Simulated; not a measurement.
## SiO2 (Cristobalite, P4_12_12): mode 5 B1 against volume, fitted and tested on a withheld row

The database entry behind the starting cell lists a temperature of 340 K, so it need not match the best structure at ambient conditions.

System: SiO2 (Cristobalite, P4_12_12), 8 O and 4 Si in the cell. From the study “Phonons of SiO2 (Cristobalite, P4_12_12) against volume”.

Method: DFT LDA, scalar-relativistic, plane waves, PAW; PAW set soft_1. Settings shared by all rows: cutoff 420 eV, 4×4×4 k-mesh. These are harmonic frequencies at zero temperature: anharmonic shifts, linewidths and thermal expansion are left out. The PAW files were made for PBE; the program adapts parts of them to the functional of the run, but their partial waves stay those of PBE, an approximation that was not tested in this session. Only the zone centre was solved, so an instability at another wavevector cannot show here.

Without the LO-TO term; each mode is tracked from rest by its pattern, and modes that stay within 0.3 cm⁻¹ of each other stand once; the 10 lowest of 25 levels; shape and atoms are relaxed in each cell where symmetry leaves them free.

Computed values, one withheld:

```
volume (Å³/atom)  mode 5 B1 (cm⁻¹)
          12.588            137.26
          12.868            132.96
          13.148            128.78
          13.428            124.74
          13.707            120.69
          13.847            118.58
          13.987            116.49
          14.267                 ?
          14.547            107.54
          14.826            102.47
```

Fit the rows given and predict the mode 5 B1 at volume = 14.267 Å³/atom.

**Law.** A mode obeys ln ω = const − γ ln V where its Grüneisen parameter γ is constant; over this range γ drifts, so a cubic in u = ln(V/13.847) is fitted. In symbols, ln ω = c0 + c1 u + c2 u² + c3 u³, with mode 5 B1 in cm⁻¹.

**Fit.** Least squares on 9 rows gives c0 = 4.776, c1 = -1.7467, c2 = -4.2472 and c3 = -21.1219.

```csv
volume (Å³/atom),ln ω,computed,fit,computed − fit
12.588,4.9219,137.26,137.305,-0.045
12.868,4.8900,132.96,132.896,0.064
13.148,4.8581,128.78,128.769,0.011
13.428,4.8262,124.74,124.745,-0.005
13.707,4.7932,120.69,120.703,-0.013
13.847,4.7756,118.58,118.629,-0.049
13.987,4.7578,116.49,116.510,-0.020
14.547,4.6779,107.54,107.447,0.093
14.826,4.6296,102.47,102.527,-0.057
```

At u = 0 the slope gives γ = −c1 = 1.75, and γ changes by −2 c2 = 8.49 per unit of ln V.

**Prediction.** At volume = 14.267 Å³/atom, the fit gives ln ω = 4.7195, so the law predicts 112.107 cm⁻¹. The computed value is 112.14 cm⁻¹, 0.033 above the prediction (under 0.1 % of it). The row lies between fitted rows, so this is an interpolation.

Measured cost of this study's runs, whether or not they are used above (LDA, SiO2, 12 atoms, k-mesh 4×4×4, cutoff 420 eV), all on 8 threads of Arm Neoverse N1, shared host:

| run | runs | wall time |
| --- | --- | --- |
| cell relaxation | 11 | 23 to 33 s each |
| DFPT phonons | 10 | 72 to 79 s each |

[Logs are printed without paths, hosts, clocks, repeated set-up lines and the standing remarks that a program may print on its own settings, such as how far it seeks lower states.]

[Hosts, paths, dates, database ids (printed as entryN), source tags and the programs' standing remarks are cut or masked in the printed files.]
